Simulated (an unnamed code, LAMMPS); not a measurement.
## Relaxing amorphous polythiophene with methane (capped chains of 7 units), from a frame at 300 K (258 atoms)

Wanted: the relaxed structure of amorphous polythiophene with methane (capped chains of 7 units), from a frame at 300 K (258 atoms) and its electronic structure.

Main program and level: unnamed code; Kohn-Sham DFT, PBE+D4, PAW (set soft_2), plane waves.

**1. The structure**

The cell holds 258 atoms: 126 C, 28 S and 104 H. Cell: a = 14.999 Å, b = 14.999 Å, c = 14.999 Å, α = 90.0°, β = 90.0°, γ = 90.0°. 4 polythiophene chains of 7 units with methyl end groups, 6 methane placed at random, at 1.24 g/cm³; overlaps pushed apart, then 20 ps at 800 K with MMFF94 bonds, angles, torsions, charges and radii (Halgren, J. Comput. Chem. 17, 490 (1996)) in harmonic and 12-6 forms. Snapshot after 30 ps at 300 K and fixed volume.

What the set-up can't give: The network of contacts between molecules at the start is that of the classical potential that made the cell. The Brillouin zone is sampled at Γ only, in a cell whose shortest periodic width is 15 Å.

**2. Single point at the start**

A single point comes first, to see the forces before anything moves.

Input file input.yaml:

```yaml
crystal:
  lattice:
    - [14.9994, 0.0, 0.0]
    - [0.0, 14.9994, 0.0]
    - [0.0, 0.0, 14.9994]
  atoms:
    - { symbol: C, position: [0.0549, 0.97611, 0.87234] }
    - { symbol: C, position: [0.11906, 0.9497, 0.94317] }
    - { symbol: C, position: [0.11358, 0.88547, 0.00722] }
    - { symbol: C, position: [0.19143, 0.88461, 0.05979] }
    [... 248 atom lines left out ...]
    - { symbol: H, position: [0.55847, 0.59069, 0.06951] }
    - { symbol: C, position: [0.88034, 0.49257, 0.20315] }
    - { symbol: H, position: [0.94777, 0.52082, 0.21294] }
    - { symbol: H, position: [0.87811, 0.42277, 0.22577] }
    - { symbol: H, position: [0.86291, 0.49403, 0.13529] }
    - { symbol: H, position: [0.83432, 0.52866, 0.24782] }
kpoints:
  mp_grid: { grid: [1, 1, 1] }
hamiltonian:
  xc: pbe
  dispersion: d4
scf:
  occupations: { method: fixed }
output:
  forces: true
  stress: true
  populations: true
  dos:
    method: { smearing: { sigma: 0.15 } }
    de: 0.1
    projected: { site_lists: { C: [C], H: [H], S: [S] } }
  eigenvalues: true
```

Launch:

```sh
> dft run input.yaml --threads 4 --pin off --max-ram 8192MiB --backend cpu --events-out ev --progress --plain --runs-dir out
```

Elapsed: 33 s, on 4 threads of AMD EPYC 9R45, shared host; peak memory 5.2 GiB.

The run gave:

```yaml
free_energy: -58532.8356 eV
free_energy_per_atom: -226.8715 eV/atom
scf_cycles: 11
pressure: 2.096 GPa
r_m_s_force_component: 0.8561 eV/Å
longest_force: 3.694 eV/Å
fermi_energy: 1.602 eV
spacing_of_highest_filled_and_lowest_empty_level: 1.337 eV
spilling_of_the_projection: 0.01289
```

The r.m.s. force component of 0.86 eV/Å and the pressure of 2.1 GPa set the starting point.

Neighbours are counted within 1.85 Å (C-C), 1.34 Å (C-H), 2.17 Å (C-S).

Length of the force by element and coordination:

```csv
element,coordination,atoms,mean length of the force (eV/Å),spread,least,most
C,all,126,1.69,0.823,0.247,3.69
C,3,112,1.69,0.857,0.247,3.69
C,4,14,1.69,0.473,0.863,2.70
H,all,104,0.804,0.418,0.132,1.91
S,all,28,1.06,0.464,0.353,2.25
```

**3. Cell and atoms relaxed**

Cell and atoms are freed together, to release stress as well as forces.

input.yaml, the sections that differ from step 2:

```yaml
output:
  forces: true
relax:
  f_tol: 0.05
  max_steps: 200
  cell: {}
# crystal, kpoints, hamiltonian, scf: as in step 2
```

Wall time 16 min (4 threads); peak memory 4.6 GiB; 61 min of CPU time.

Relaxation path (22 of 66):

```csv
step,energy less that of the first step (eV),largest force component (eV/Å),pressure (GPa),volume (Å³)
1,0.0000,2.9966,2.10,3374.60
4,-9.0561,0.2960,-0.17,3312.02
7,-9.6154,0.2203,-0.05,3284.31
10,-9.7683,0.0740,0.01,3252.57
13,-9.8365,0.1250,-0.08,3247.42
16,-9.8884,0.1340,-0.08,3241.03
20,-9.9249,0.0903,-0.02,3237.36
23,-9.9432,0.2065,-0.05,3234.83
26,-9.9537,0.3608,-0.07,3232.28
29,-9.9723,0.1888,-0.06,3230.19
32,-9.9877,0.2439,-0.04,3226.67
35,-9.9992,0.0750,-0.01,3225.97
38,-10.0050,0.1468,-0.02,3226.50
41,-10.0112,0.1634,-0.03,3226.16
44,-10.0149,0.0531,0.00,3226.35
47,-10.0177,0.0571,-0.01,3226.25
51,-10.0206,0.0096,0.00,3226.04
54,-9.9450,0.0504,0.01,3188.89
57,-9.9550,0.0871,-0.03,3187.86
60,-9.9600,0.0190,0.00,3187.43
63,-9.9212,0.0621,-0.03,3182.21
66,-9.9196,0.0423,0.00,3175.41
```

Relaxation steps 26, 43, 45, 50 were tried and not accepted.

```csv
cell as run,before,after,change
a (Å),14.999,14.600,-2.7 %
b (Å),14.999,14.899,-0.7 %
c (Å),14.999,14.683,-2.1 %
α (°),90.00,88.01,-2.2 %
β (°),90.00,94.40,+4.9 %
γ (°),90.00,86.33,-4.1 %
volume (Å³/atom),13.08,12.31,-5.9 %
```

The atoms that moved most (Å, as changes of fractional coordinates times the final cell):

```csv
atom,dx,dy,dz,length
H247,-0.464,-2.351,-0.691,2.493
H256,2.188,-0.638,0.164,2.285
H258,1.752,-0.745,-0.198,1.914
H257,0.836,-1.625,0.478,1.889
H255,1.037,-1.089,-1.080,1.851
C254,1.456,-1.036,-0.125,1.792
H47,1.100,-0.368,-1.263,1.715
H245,-0.713,-1.275,-0.755,1.645
```

The relaxation changed the energy by -38.4 meV/atom, and atoms moved by 0.72 Å r.m.s., 2.5 Å at most.

**4. Distances and neighbours after relaxation**

Bonds before and after, by the cutoffs listed below:

```csv
pair,bonds before,bonds after,mean before (Å),mean after (Å),spread before (Å),spread after (Å)
C-C,116,116,1.403,1.409,0.040,0.030
C-H,104,104,1.086,1.092,0.023,0.005
C-S,56,56,1.727,1.739,0.029,0.004
```

Density 1.32 g/cm³, 12.31 Å³ an atom.

Pair distribution functions g(r), in bins of 0.2 Å:

```csv
r (Å),total,C-C,C-H,C-S,H-H,H-S,S-S
1.00,3.31,0.00,8.45,0.00,0.00,0.00,0.00
1.20,0.09,0.00,0.23,0.00,0.00,0.00,0.00
1.40,2.24,9.38,0.00,0.00,0.00,0.00,0.00
1.60,0.00,0.00,0.00,0.00,0.00,0.00,0.00
1.80,1.44,0.00,0.00,6.75,4.45,0.00,0.00
2.00,0.00,0.00,0.00,0.00,0.00,0.00,0.00
2.20,1.11,0.00,2.73,0.00,0.19,0.00,0.00
2.40,0.51,1.65,0.00,0.00,0.75,0.00,0.00
2.60,1.23,2.07,0.08,3.02,2.38,0.00,0.00
2.80,0.84,0.00,0.91,2.60,1.02,0.43,0.00
3.00,0.72,0.00,1.01,0.00,0.77,2.21,0.00
3.20,0.85,0.26,1.01,0.82,0.86,1.66,2.12
3.40,0.99,0.29,1.53,0.37,1.01,1.17,0.84
3.60,1.03,0.78,0.88,0.57,1.04,3.05,0.24
3.80,1.05,1.66,0.74,0.95,0.85,1.24,1.32
4.00,1.01,1.35,0.88,1.02,1.05,0.63,0.40
4.20,0.96,0.90,1.06,0.94,1.03,0.56,1.07
4.40,1.01,0.81,1.18,0.89,0.88,1.01,2.04
4.60,1.11,0.98,1.23,1.27,1.04,1.07,0.46
4.80,1.19,1.33,1.32,1.13,0.81,1.00,0.84
5.00,1.05,0.97,1.09,1.19,1.09,0.88,1.17
5.20,1.02,1.08,0.90,1.26,1.06,1.10,0.48
5.40,0.94,1.03,0.91,0.78,0.94,1.08,0.99
5.60,0.95,1.01,0.96,0.91,0.89,0.91,1.13
5.80,0.93,0.95,1.01,0.80,0.86,0.74,1.06
6.00,1.06,1.19,1.02,1.05,0.91,1.11,1.34
6.20,0.99,1.09,0.89,1.10,1.07,0.93,0.92
6.40,0.95,0.98,0.91,1.06,0.88,0.98,1.19
```

Bonds by pair of elements; cutoffs follow the first minimum of g(r), held within bounds set by covalent radii, and pairs that aren't listed don't count as bonded:

```csv
pair A-B,cutoff (Å),bonds,mean length (Å),spread (Å),shortest (Å),B about A,A about B
C-C,1.82,116,1.41,0.03,1.38,1.84,1.84
C-H,1.34,104,1.09,0.005,1.09,0.825,1
C-S,2.12,56,1.74,0.004,1.73,0.444,2
```

How many atoms have how many bonded neighbours:

```csv
element,mean,1,2,3,4
C,3.11,0,0,112,14
H,1,104,0,0,0
S,2,0,28,0,0
```

Bond angles, per cent of each kind in bins of 5°:

```csv
angle (°),C-C-H,C-C-C,C-C-S,H-C-H,C-S-C
90–95,0.0,0.0,0.0,0.0,100.0
95–100,0.0,0.0,0.0,0.0,0.0
100–105,0.0,0.0,0.0,0.0,0.0
105–110,5.1,0.0,14.3,95.0,0.0
110–115,12.5,50.0,35.7,5.0,0.0
115–120,0.0,0.0,7.1,0.0,0.0
120–125,82.4,0.0,42.9,0.0,0.0
125–130,0.0,45.5,0.0,0.0,0.0
130–135,0.0,4.5,0.0,0.0,0.0
```

Bond angles (no mean is given where the spread exceeds 20°):

```csv
angle,count,mean (°),spread (°)
C-C-H,136,121,4.6
C-C-C,112,121,7.7
C-C-S,112,116,5.4
H-C-H,60,109,1
C-S-C,28,92.7,0.2
```

Bond length by coordination (bonds to H left out):

```csv
element,coordination,atoms,mean bond length (Å)
C,3,112,1.47
C,4,8,1.49
```

Rings of the network by King's shortest-path rule, up to 12 atoms, one path for each pair of neighbours; H, halogens, alkali and alkaline-earth atoms are left out, and the last column divides by all other atoms, bonded or not:

```csv
ring size (atoms),rings,per network atom
5,28,0.182
```

By these cutoffs 89 % of C atoms have 3, all H atoms have 1 and all S atoms have 2 bonded neighbours. The C-C-H angle averages 121° with a spread of 5°. All rings counted have 5 atoms.

**5. Single point at the relaxed geometry**

One more single point at the end of the walk gives the fuller output and checks the residual forces.

Input file input.yaml:

```yaml
crystal:
  lattice:
    - [14.58158, 0.47764, -0.56626]
    - [0.47764, 14.88875, 0.26576]
    - [-0.56626, 0.26576, 14.66917]
  atoms:
    - { symbol: C, position: [0.04586, 0.00648, 0.86227] }
    - { symbol: C, position: [0.11854, 0.96941, 0.9328] }
    - { symbol: C, position: [0.12136, 0.88969, 0.98357] }
    - { symbol: C, position: [0.20267, 0.87251, 0.04192] }
    [... 248 atom lines left out ...]
    - { symbol: H, position: [0.52648, 0.67443, 0.01152] }
    - { symbol: C, position: [0.98248, 0.41977, 0.19989] }
    - { symbol: H, position: [0.0186, 0.44666, 0.14341] }
    - { symbol: H, position: [0.0304, 0.37469, 0.24368] }
    - { symbol: H, position: [0.92532, 0.38223, 0.17234] }
    - { symbol: H, position: [0.95595, 0.47484, 0.24001] }
kpoints:
  mp_grid: { grid: [1, 1, 1] }
hamiltonian:
  xc: pbe
  dispersion: d4
scf:
  occupations: { method: fixed }
output:
  forces: true
  stress: true
  populations: true
  dos:
    method: { smearing: { sigma: 0.08 } }
    de: 0.1
    projected: { site_lists: { C: [C], H: [H], S: [S] } }
  eigenvalues: true
  write_density: true
  write_potential: true
  volumetric_format: npy
```

It took 33 s on 4 threads; peak memory 4.9 GiB; 2.1 min of CPU time.

The program notes that the exchange-correlation potential is rough where the density is thin.

Read from the output:

* free energy: -58542.7550 eV
* free energy per atom: -226.9099 eV/atom
* SCF cycles: 11
* pressure: 0.003942 GPa
* r.m.s. force component: 0.00514 eV/Å
* longest force: 0.06856 eV/Å
* Fermi energy: 1.937 eV
* gap (highest filled to lowest empty level): 1.344 eV
* spilling of the projection: 0.01236

Löwdin charges by element and coordination (they lack the spilled electrons, 0.037 e an atom on average):

```csv
element,coordination,atoms,mean charge (e),spread,least,most
C,all,126,-0.174,0.135,-0.653,-0.0756
C,3,112,-0.129,0.0281,-0.172,-0.0756
C,4,14,-0.536,0.0977,-0.653,-0.448
H,all,104,0.198,0.0069,0.179,0.212
S,all,28,0.392,0.011,0.372,0.414
```

Density of states as counts of states in windows of 1 eV (from the Fermi level), total and the larger projections:

```csv
from (eV),to (eV),total,C p,S p,H s,C s
-14,-13,34.1,9.9,0.5,2.4,12.6
-13,-12,33.0,7.7,0.5,7.6,15.4
-12,-11,9.4,5.0,0.1,0.6,2.9
-11,-10,28.6,15.4,1.3,2.8,7.5
-10,-9,32.4,16.7,3.3,4.0,6.1
-9,-8,60.4,31.9,7.2,8.4,6.8
-8,-7,21.5,13.6,2.5,2.7,2.0
-7,-6,62.5,43.4,6.0,9.2,1.8
-6,-5,121.3,84.5,10.9,21.1,1.8
-5,-4,105.9,60.2,26.3,15.6,0.8
-4,-3,36.0,16.1,15.4,1.9,0.5
-3,-2,45.9,28.4,16.8,0.3,0.1
-2,-1,39.1,23.4,15.0,0.4,0.0
-1,0,18.1,16.6,1.0,0.3,0.0
0,1,0.7,0.6,0.0,0.0,0.0
1,2,14.4,10.6,3.1,0.2,0.1
2,3,26.0,16.0,5.8,0.7,1.1
3,4,57.2,24.8,13.6,4.0,4.7
4,5,78.8,32.3,9.3,8.8,6.3
```

The curve was stored every 0.100 eV, coarse against its broadening of 0.08 eV, so these counts are rough.

With fixed occupations the program's Fermi level is the highest filled level; weight inside the gap is the broadening of levels at its edges.

Between -19 and -14 eV lie 127 more states.

The levels nearest the highest filled one (over half full), pooled over k-points and spins:

```csv
level less the highest filled one (eV),occupation
-0.444,2
-0.375,2
-0.225,2
-0.137,2
-0.0982,2
0,2
1.34,0
1.36,0
1.38,0
1.60,0
1.77,0
1.84,0
```

Mean Löwdin charges: C -0.17, H +0.20, S +0.39 e (they miss 1.2 % of the electrons, so they add up to more than the cell's charge). The largest share in the top eV of filled states is C p (93 % of the projected weight), and in the lowest eV of empty states C p (77 % of the projected weight).

**6. What came out**

| Quantity | Value |
| --- | --- |
| energy change in the relaxation | -38.45 meV/atom |
| r.m.s. displacement | 0.716 Å |
| largest displacement | 2.493 Å |
| free energy per atom | -226.9099 eV/atom |
| pressure | 0.003942 GPa |
| r.m.s. force component | 0.00514 eV/Å |
| gap (highest filled to lowest empty level) | 1.344 eV |
| wall time of the 3 DFT runs | 17 min |

Relaxation lowers the energy by 38.4 meV/atom and moves atoms by 0.72 Å r.m.s.; the r.m.s. force component goes from 0.86 to 0.0051 eV/Å, the pressure goes from 2.1 to 0.0039 GPa. Displacements are taken in the final cell, so they leave out its strain. By the final cutoffs no bond was broken or made. The cell shrank by 5.9 % in volume. First to last step the energy falls by 9.920 eV; the largest move, 2.49 Å, is that of H247. The C-S bonds change most in mean length: from 1.727 Å (spread 0.029) to 1.739 Å (spread 0.004). By these cutoffs 89 % of C atoms have 3, all H atoms have 1 and all S atoms have 2 bonded neighbours. Filled and empty levels are parted by 1.34 eV (at Γ alone); a semilocal functional tends to put such gaps too low. It is the spacing of short capped chains, not of the long polymer. In a disordered cell it changes from sample to sample, and tail or defect levels can set it.

Caveats: The network of contacts between molecules at the start is that of the classical potential that made the cell; in DFT atoms moved by 0.72 Å r.m.s.

[Logs are printed without paths, hosts, clocks, repeated set-up lines and the standing remarks that a program may print on its own settings, such as how far it seeks lower states.]

[Hosts, paths, dates, database ids (printed as entryN), source tags and the programs' standing remarks are cut or masked in the printed files.]

[The MMFF94 radii named for the starting cell were scaled by 0.96; in molecules described by MMFF94, hydrogen bound to N, O or S took a small fixed 12-6 site in their place.]
